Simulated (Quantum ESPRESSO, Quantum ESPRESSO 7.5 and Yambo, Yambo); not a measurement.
# PbS (Galena): G0W0 with Yambo, start to end

Wanted: ground state, empty states, screening and self-energy for PbS (Galena).

Program: Quantum ESPRESSO 7.5 and Yambo 5.3.0. Level of theory: PBE and many-body steps on it, plane waves. Results are calculated unless marked as measured.

The database entry behind the starting cell differs from later determinations by our own check (about 0.1 % short), so it need not match the best structure at ambient conditions.

### Step 1. The structure

Symmetry: Fm-3m, No. 225, cubic system. The conventional cell has a = 5.931 Å, b = 5.931 Å, c = 5.931 Å, α = 90.00°, β = 90.00°, γ = 90.00°. Pb has 6 S at 2.97 Å nearest. S has 6 Pb at 2.97 Å nearest. Farther neighbours and most contacts between anions are not listed.

The cell and positions come from the Crystallography Open Database and are kept as given unless a step says otherwise. Spin-orbit coupling is left out unless a step names it.

### Step 2. Ground state

This step: Quantum ESPRESSO 7.5; DFT, PBE, plane waves, norm-conserving pseudopotentials.

The ground-state density comes first.

File pw.in:

```
&control
  calculation = 'scf'
  prefix = 'x'
  outdir = 'o'
  pseudo_dir = 'pseudo'
/
&system
  ibrav = 0
  nat = 2
  ntyp = 2
  ecutwfc = 76.0
  nbnd = 19
  force_symmorphic = .true.
/
&electrons
  conv_thr = 1e-10
  electron_maxstep = 80
  mixing_beta = 0.5
/
ATOMIC_SPECIES
  Pb 207.2 Pb.upf
  S 32.06 S.upf
CELL_PARAMETERS angstrom
  0.0000000000 2.9657500000 2.9657500000
  2.9657500000 -0.0000000000 2.9657500000
  2.9657500000 2.9657500000 0.0000000000
ATOMIC_POSITIONS crystal
  Pb 0.0000000000 0.0000000000 0.0000000000
  S 0.5000000000 0.5000000000 0.5000000000
K_POINTS automatic
  6 6 6 0 0 0
```

Started as:

```
$ OMP_NUM_THREADS=1 mpirun -n 4 pw.x -nk 4 -in pw.in > pw.out
```

The log of the run:

```text
Program PWSCF v.7.5 starts

     This program is part of the open-source Quantum ESPRESSO suite
     for quantum simulation of materials; please cite
         "P. Giannozzi et al., J. Phys.:Condens. Matter 21 395502 (2009);
         "P. Giannozzi et al., J. Phys.:Condens. Matter 29 465901 (2017);
         "P. Giannozzi et al., J. Chem. Phys. 152 154105 (2020);
     in publications or presentations arising from this work. More details at
     Message from routine setup:
     using ibrav=0 with symmetry is DISCOURAGED, use correct ibrav instead

     G-vector sticks info

     bravais-lattice index     =            0
     lattice parameter (alat)  =       7.9259  a.u.
     unit-cell volume          =     352.0710 (a.u.)^3
     number of atoms/cell      =            2
     number of atomic types    =            2
     number of electrons       =        28.00
     number of Kohn-Sham states=           19
     kinetic-energy cutoff     =      76.0000  Ry
     charge density cutoff     =     304.0000  Ry
     scf convergence threshold =      1.0E-10
     mixing beta               =       0.5000
     number of iterations used =            8  plain     mixing
     Exchange-correlation= PBE
                           (   1   4   3   4   0   0   0)

     celldm(1)=   7.925897  celldm(2)=   0.000000  celldm(3)=   0.000000
     celldm(4)=   0.000000  celldm(5)=   0.000000  celldm(6)=   0.000000

     crystal axes: (cart. coord. in units of alat)
               a(1) = (   0.000000   0.707107   0.707107 )
               a(2) = (   0.707107  -0.000000   0.707107 )
               a(3) = (   0.707107   0.707107   0.000000 )

     reciprocal axes: (cart. coord. in units 2 pi/alat)
               b(1) = ( -0.707107  0.707107  0.707107 )
               b(2) = (  0.707107 -0.707107  0.707107 )
               b(3) = (  0.707107  0.707107 -0.707107 )
     Pseudo is Norm-conserving + core correction, Zval = 22.0
     Generated using ONCVPSP code by D. R. Hamann
     Using radial grid of 1692 points,  7 beta functions with:
     Pseudo is Norm-conserving + core correction, Zval =  6.0
     Generated using ONCVPSP code by D. R. Hamann
     Using radial grid of 1146 points,  6 beta functions with:
     Pb               22.00   207.20000     Pb( 1.00)
     S                 6.00    32.06000     S ( 1.00)

     48 Sym. Ops., with inversion, found

   Cartesian axes

     site n.     atom                  positions (alat units)
         1        Pb     tau(   1) = (   0.0000000   0.0000000   0.0000000  )
         2        S      tau(   2) = (   0.7071068   0.7071068   0.7071068  )

     number of k points=    16
                       cart. coord. in units 2pi/alat
        k(    1) = (   0.0000000   0.0000000   0.0000000), wk =   0.0092593
        k(    2) = (   0.1178511   0.1178511  -0.1178511), wk =   0.0740741
        k(    3) = (   0.2357023   0.2357023  -0.2357023), wk =   0.0740741
        k(    4) = (  -0.3535534  -0.3535534   0.3535534), wk =   0.0370370
        k(    5) = (   0.2357023   0.0000000  -0.0000000), wk =   0.0555556
        k(    6) = (   0.3535534   0.1178511  -0.1178511), wk =   0.2222222
        k(    7) = (  -0.2357023  -0.4714045   0.4714045), wk =   0.2222222
        k(    8) = (  -0.1178511  -0.3535534   0.3535534), wk =   0.2222222
        k(    9) = (   0.0000000  -0.2357023   0.2357023), wk =   0.1111111
        k(   10) = (   0.4714045   0.0000000  -0.0000000), wk =   0.0555556
     [... 4 further rows ...]
        k(   15) = (  -0.1178511  -0.3535534   0.5892557), wk =   0.2222222
        k(   16) = (  -0.7071068   0.2357023   0.0000000), wk =   0.1111111

     Dense  grid:    31283 G-vectors     FFT dimensions: (  45,  45,  45)

     Initial potential from superposition of free atoms

     starting charge      27.9978, renormalised to      28.0000
     Starting wfcs are   17 randomized atomic wfcs +    2 random wfcs

     per-process dynamical memory:    28.7 Mb

     Self-consistent Calculation

     iteration #  1     ecut=    76.00 Ry     beta= 0.50

     Threshold (ethr) on eigenvalues was too large:
     Diagonalizing with lowered threshold

     total energy              =    -441.68971311 Ry
     estimated scf accuracy    <       0.12693925 Ry

     iteration #  2     ecut=    76.00 Ry     beta= 0.50

     total energy              =    -441.72421095 Ry
     estimated scf accuracy    <       0.01814854 Ry

     iteration #  3     ecut=    76.00 Ry     beta= 0.50

     total energy              =    -441.72772253 Ry
     estimated scf accuracy    <       0.00100071 Ry

     iteration #  4     ecut=    76.00 Ry     beta= 0.50

     total energy              =    -441.72778931 Ry
     estimated scf accuracy    <       0.00002125 Ry

     iteration #  5     ecut=    76.00 Ry     beta= 0.50

     total energy              =    -441.72779597 Ry
     estimated scf accuracy    <       0.00000316 Ry

     iteration #  6     ecut=    76.00 Ry     beta= 0.50

     total energy              =    -441.72779615 Ry
     estimated scf accuracy    <       0.00000080 Ry

     iteration #  7     ecut=    76.00 Ry     beta= 0.50

     total energy              =    -441.72779626 Ry
     estimated scf accuracy    <       0.00000005 Ry

     iteration #  8     ecut=    76.00 Ry     beta= 0.50

     total energy              =    -441.72779627 Ry
     estimated scf accuracy    <          1.8E-09 Ry

     iteration #  9     ecut=    76.00 Ry     beta= 0.50

     total energy              =    -441.72779627 Ry
     estimated scf accuracy    <          1.7E-10 Ry

     iteration # 10     ecut=    76.00 Ry     beta= 0.50

     End of self-consistent calculation

          k = 0.0000 0.0000 0.0000 (  3839 PWs)   bands (ev):

  -129.8088 -71.4990 -71.4990 -71.4990  -6.9200  -6.9200  -6.9200  -6.9039
    -6.9039  -3.6873   3.8699   7.7371   7.7371   7.7371  15.1248  15.1248
    15.1248  16.6175  16.6175

          k = 0.1179 0.1179-0.1179 (  3906 PWs)   bands (ev):

  -129.8090 -71.4990 -71.4990 -71.4990  -6.9188  -6.9177  -6.9177  -6.9025
    -6.9025  -3.4540   3.1215   7.8106   7.8106   8.2868  13.3255  13.9257
    13.9257  16.5825  17.2199

          k = 0.2357 0.2357-0.2357 (  3897 PWs)   bands (ev):

  -129.8090 -71.4991 -71.4990 -71.4990  -6.9304  -6.9304  -6.9173  -6.8823
    -6.8823  -2.8625   1.7807   8.0004   8.0004   9.1754  11.3839  12.4669
    12.4669  17.2781  18.6083

          k =-0.3536-0.3536 0.3536 (  3906 PWs)   bands (ev):

     [... further k-points ...]

     highest occupied, lowest unoccupied level (ev):     9.9081   10.2763

!    total energy              =    -441.72779627 Ry
     estimated scf accuracy    <          3.9E-11 Ry

     The total energy is the sum of the following terms:
     one-electron contribution =    -258.46292380 Ry
     hartree contribution      =     129.44472288 Ry
     xc contribution           =     -74.34407730 Ry
     ewald contribution        =    -238.36551806 Ry

     convergence has been achieved in  10 iterations

     XML data file, charge density, pseudopotentials, collected wavefunctions

=------------------------------------------------------------------------------=
   JOB DONE.
=------------------------------------------------------------------------------=
```

Wall time 7.4 s (4 MPI ranks of Arm Neoverse V1, shared host); peak memory 0.27 GiB; 29 s of CPU time.

This step gave:

```
total energy               : -6010.0128 eV
gap                        : 0.3682 eV
k of the valence top       : 0, 0, -0.5
k of the conduction bottom : 0, 0, -0.5
least direct gap           : 0.3682 eV
```

The gap is direct, at (0.000, 0.000, -0.500).

### Step 3. Bands along the symmetry lines

Levels along a band path, at the cheap level, show where the edges lie and whether the meshes to come will hold them.

File pw.in:

```
&control
  calculation = 'bands'
  prefix = 'x'
  outdir = 'o'
  pseudo_dir = 'pseudo'
/
&system
  ibrav = 0
  nat = 2
  ntyp = 2
  ecutwfc = 76.0
  nbnd = 20
  force_symmorphic = .true.
/
&electrons
  conv_thr = 1e-9
  electron_maxstep = 80
  diago_full_acc = .true.
  diago_thr_init = 5e-6
/
ATOMIC_SPECIES
  Pb 207.2 Pb.upf
  S 32.06 S.upf
CELL_PARAMETERS angstrom
  0.0000000000 2.9657500000 2.9657500000
  2.9657500000 -0.0000000000 2.9657500000
  2.9657500000 2.9657500000 0.0000000000
ATOMIC_POSITIONS crystal
  Pb 0.0000000000 0.0000000000 0.0000000000
  S 0.5000000000 0.5000000000 0.5000000000
K_POINTS crystal
  50
  0.00000000 0.00000000 0.00000000 1
  0.06250000 0.00000000 0.06250000 1
  0.12500000 0.00000000 0.12500000 1
  0.18750000 0.00000000 0.18750000 1
  0.25000000 0.00000000 0.25000000 1
  0.31250000 0.00000000 0.31250000 1
  0.37500000 0.00000000 0.37500000 1
  0.43750000 0.00000000 0.43750000 1
  0.50000000 0.00000000 0.50000000 1
  0.51562500 0.03125000 0.51562500 1
  0.53125000 0.06250000 0.53125000 1
  0.54687500 0.09375000 0.54687500 1
  0.56250000 0.12500000 0.56250000 1
  0.57812500 0.15625000 0.57812500 1
  0.59375000 0.18750000 0.59375000 1
  0.60937500 0.21875000 0.60937500 1
  0.62500000 0.25000000 0.62500000 1
  0.37500000 0.37500000 0.75000000 1
  0.32812500 0.32812500 0.65625000 1
  0.28125000 0.28125000 0.56250000 1
  0.23437500 0.23437500 0.46875000 1
  0.18750000 0.18750000 0.37500000 1
  0.14062500 0.14062500 0.28125000 1
  0.09375000 0.09375000 0.18750000 1
  0.04687500 0.04687500 0.09375000 1
  0.00000000 0.00000000 0.00000000 1
  0.06250000 0.06250000 0.06250000 1
  0.12500000 0.12500000 0.12500000 1
  0.18750000 0.18750000 0.18750000 1
  0.25000000 0.25000000 0.25000000 1
  0.31250000 0.31250000 0.31250000 1
  0.37500000 0.37500000 0.37500000 1
  0.43750000 0.43750000 0.43750000 1
  0.50000000 0.50000000 0.50000000 1
  0.50000000 0.46875000 0.53125000 1
  0.50000000 0.43750000 0.56250000 1
  0.50000000 0.40625000 0.59375000 1
  0.50000000 0.37500000 0.62500000 1
  0.50000000 0.34375000 0.65625000 1
  0.50000000 0.31250000 0.68750000 1
  0.50000000 0.28125000 0.71875000 1
  0.50000000 0.25000000 0.75000000 1
  0.50000000 0.21875000 0.71875000 1
  0.50000000 0.18750000 0.68750000 1
  0.50000000 0.15625000 0.65625000 1
  0.50000000 0.12500000 0.62500000 1
  0.50000000 0.09375000 0.59375000 1
  0.50000000 0.06250000 0.56250000 1
  0.50000000 0.03125000 0.53125000 1
  0.50000000 0.00000000 0.50000000 1
```

The log of the run:

```text
[banner, memory and clock lines left out]
Program PWSCF v.7.5 starts

     Atomic positions and unit cell read from directory:
     o/x.save/

     Message from routine setup:
     using ibrav=0 with symmetry is DISCOURAGED, use correct ibrav instead

     G-vector sticks info

     bravais-lattice index     =            0
     lattice parameter (alat)  =       7.9259  a.u.
     unit-cell volume          =     352.0710 (a.u.)^3
     number of atoms/cell      =            2
     number of atomic types    =            2
     number of electrons       =        28.00
     number of Kohn-Sham states=           20
     kinetic-energy cutoff     =      76.0000  Ry
     charge density cutoff     =     304.0000  Ry
     Exchange-correlation= PBE
                           (   1   4   3   4   0   0   0)

     celldm(1)=   7.925897  celldm(2)=   0.000000  celldm(3)=   0.000000
     celldm(4)=   0.000000  celldm(5)=   0.000000  celldm(6)=   0.000000

     crystal axes: (cart. coord. in units of alat)
               a(1) = (   0.000000   0.707107   0.707107 )
               a(2) = (   0.707107  -0.000000   0.707107 )
               a(3) = (   0.707107   0.707107   0.000000 )

     reciprocal axes: (cart. coord. in units 2 pi/alat)
               b(1) = ( -0.707107  0.707107  0.707107 )
               b(2) = (  0.707107 -0.707107  0.707107 )
               b(3) = (  0.707107  0.707107 -0.707107 )
     Pseudo is Norm-conserving + core correction, Zval = 22.0
     Generated using ONCVPSP code by D. R. Hamann
     Using radial grid of 1692 points,  7 beta functions with:
     Pseudo is Norm-conserving + core correction, Zval =  6.0
     Generated using ONCVPSP code by D. R. Hamann
     Using radial grid of 1146 points,  6 beta functions with:
     Pb               22.00   207.20000     Pb( 1.00)
     S                 6.00    32.06000     S ( 1.00)

     48 Sym. Ops., with inversion, found

   Cartesian axes

     site n.     atom                  positions (alat units)
         1        Pb     tau(   1) = (   0.0000000   0.0000000   0.0000000  )
         2        S      tau(   2) = (   0.7071068   0.7071068   0.7071068  )

     number of k points=    50
                       cart. coord. in units 2pi/alat
        k(    1) = (   0.0000000   0.0000000   0.0000000), wk =   0.0400000
        k(    2) = (   0.0000000   0.0883883   0.0000000), wk =   0.0400000
        k(    3) = (   0.0000000   0.1767767   0.0000000), wk =   0.0400000
[...]
[... 38 further rows ...]
        k(   49) = (   0.0441942   0.7071068   0.0000000), wk =   0.0400000
        k(   50) = (   0.0000000   0.7071068   0.0000000), wk =   0.0400000

     Dense  grid:    31283 G-vectors     FFT dimensions: (  45,  45,  45)

     The potential is recalculated from file :
     o/x.save/charge-density

     Starting wfcs are   17 randomized atomic wfcs +    3 random wfcs

     Band Structure Calculation

     End of band structure calculation

          k = 0.0000 0.0000 0.0000 (  3839 PWs)   bands (ev):

  -129.8090 -71.4991 -71.4991 -71.4991  -6.9201  -6.9201  -6.9201  -6.9040
    -6.9040  -3.6873   3.8699   7.7371   7.7371   7.7371  15.1248  15.1248
    15.1248  16.6175  16.6175  16.6175

          k = 0.0000 0.0884 0.0000 (  3895 PWs)   bands (ev):

  -129.8091 -71.4991 -71.4991 -71.4991  -6.9210  -6.9179  -6.9179  -6.9068
[...]
14.9810  16.2937  16.9674  16.9675

          k = 0.0000 0.1768 0.0000 (  3911 PWs)   bands (ev):

[...]
14.7880  15.7041  17.7622  17.7622

          k =-0.0000 0.2652 0.0000 (  3931 PWs)   bands (ev):

[...]
k = 0.0000 0.4419-0.0000 (  3956 PWs)   bands (ev):

[...]
k =-0.0000 0.5303 0.0000 (  3960 PWs)   bands (ev):

[...]
k = 0.0000 0.6187-0.0000 (  3952 PWs)   bands (ev):

[...]
k = 0.4640 0.4640-0.0000 (  3945 PWs)   bands (ev):

[...]
k = 0.3315 0.3315-0.0000 (  3931 PWs)   bands (ev):

[...]
k = 0.3094 0.7071-0.0000 (  3948 PWs)   bands (ev):

[...]
k = 0.2210 0.7071-0.0000 (  3946 PWs)   bands (ev):

[...]
k = 0.1768 0.7071-0.0000 (  3946 PWs)   bands (ev):

[...]
k = 0.0442 0.7071 0.0000 (  3950 PWs)   bands (ev):

[...]
15.4646  15.6381  21.0284  21.8408

          k = 0.0000 0.7071 0.0000 (  3940 PWs)   bands (ev):

  -129.8092 -71.4992 -71.4992 -71.4992  -7.0583  -6.9454  -6.8783  -6.8593
    -6.8593  -2.0170   2.7069   4.7152   6.4692   6.4692  13.7698  15.4837
    15.5933  15.5933  20.9544  22.0076

     XML data file, pseudopotentials, collected wavefunctions
```

The job ended after 6.6 s (4 MPI ranks; peak memory 0.23 GiB).

Numbers from this step:

```
gap                        : 0.3682 eV
k of the valence top       : 0.5, 0.5, 0.5
k of the conduction bottom : 0.5, 0.5, 0.5
least direct gap           : 0.3682 eV
```

The gap is 0.368 eV, as in the run before at this level.

The electronic bands at the labelled points (eV, zero at the top of the highest filled band):

```csv
point,band 11,band 12,band 13,band 14,band 15,band 16,band 17,band 18
Γ,-6.04,-2.17,-2.17,-2.17,5.22,5.22,5.22,6.71
halfway,-7.23,-2.83,-2.83,-1.72,2.44,4.74,4.92,4.92
X,-7.20,-5.19,-3.44,-3.44,3.86,5.58,5.69,5.69
halfway,-7.47,-5.09,-3.31,-3.15,3.89,5.18,5.43,5.58
U,-7.98,-4.77,-2.94,-2.48,3.33,4.13,5.05,6.22
jump to K,-7.98,-4.77,-2.94,-2.48,3.33,4.13,5.05,6.22
halfway,-7.71,-3.10,-1.71,-0.59,1.48,2.51,4.14,7.58
Γ,-6.04,-2.17,-2.17,-2.17,5.22,5.22,5.22,6.71
halfway,-7.46,-2.01,-2.01,-1.17,2.36,3.22,3.22,6.86
L,-8.85,-1.78,-1.78,0.00,0.37,1.96,1.96,8.67
halfway,-8.48,-3.44,-3.01,-0.99,1.56,3.40,4.03,8.00
W,-7.95,-4.42,-4.42,-1.03,2.19,4.66,4.66,8.16
halfway,-7.62,-4.98,-3.76,-2.40,3.99,4.09,5.29,6.37
X,-7.20,-5.19,-3.44,-3.44,3.86,5.58,5.69,5.69
```

The electronic bands as a text plot (rows in eV, shown from -8.0 to 6.4 only):

```
    6.1 |  ++            ++                                   ++
    5.5 |+   +    +++++++             ++                     ++++
    4.9 | ++++++++      ++++       +++  +                ++++ ++
    4.3 | +     +++      ++ +++++++  +   ++           +++  ++++
    3.7 |       ++ +++++++         ++      +         +++       ++
    3.1 |  ++             ++     ++        ++       ++      +
    2.5 |     ++           ++++++++         ++++  +++     ++
    1.9 |    +              ++               ++ ++++   +++
    1.3 |                     +++              +     ++
    0.7 |                                       + +++
    0.1 |                                       *+
   -0.5 |                     ***              *  ***
   -1.1 |  ***              **   **         ***      *******
   -1.7 | *   **           *  ********   ***********        *
   -2.3 |*****            ****     *********        **       *
   -2.9 |     ****     ****     ***                  **       **
   -3.5 |         *******     **                      **     ****
   -4.1 |         *         **                         *** **
   -4.7 |          **    ***                              ****
   -5.3 |            ****                                     ***
   -5.9 |**                           ***
   -6.5 |  **                      ***   **
   -7.1 |    ***** ****          **        *                   **
   -7.7 |         *    ****     *           ***          ******
         Γ           X  U|K            Γ         L        W     X
```

(Part 1 of 3 ends here.)

[Paths, hosts, dates, memory and timing lines, banners, echoed tables and standing remarks are left out of the program output.]

[Logs are printed without paths, hosts, clocks, repeated set-up lines and the standing remarks that a program may print on its own settings, such as how far it seeks lower states.]

[Runs of the session that timed out or met a known fault of the program may be left out.]

[Hosts, paths, dates, database ids (printed as entryN), source tags and the programs' standing remarks are cut or masked in the printed files.]
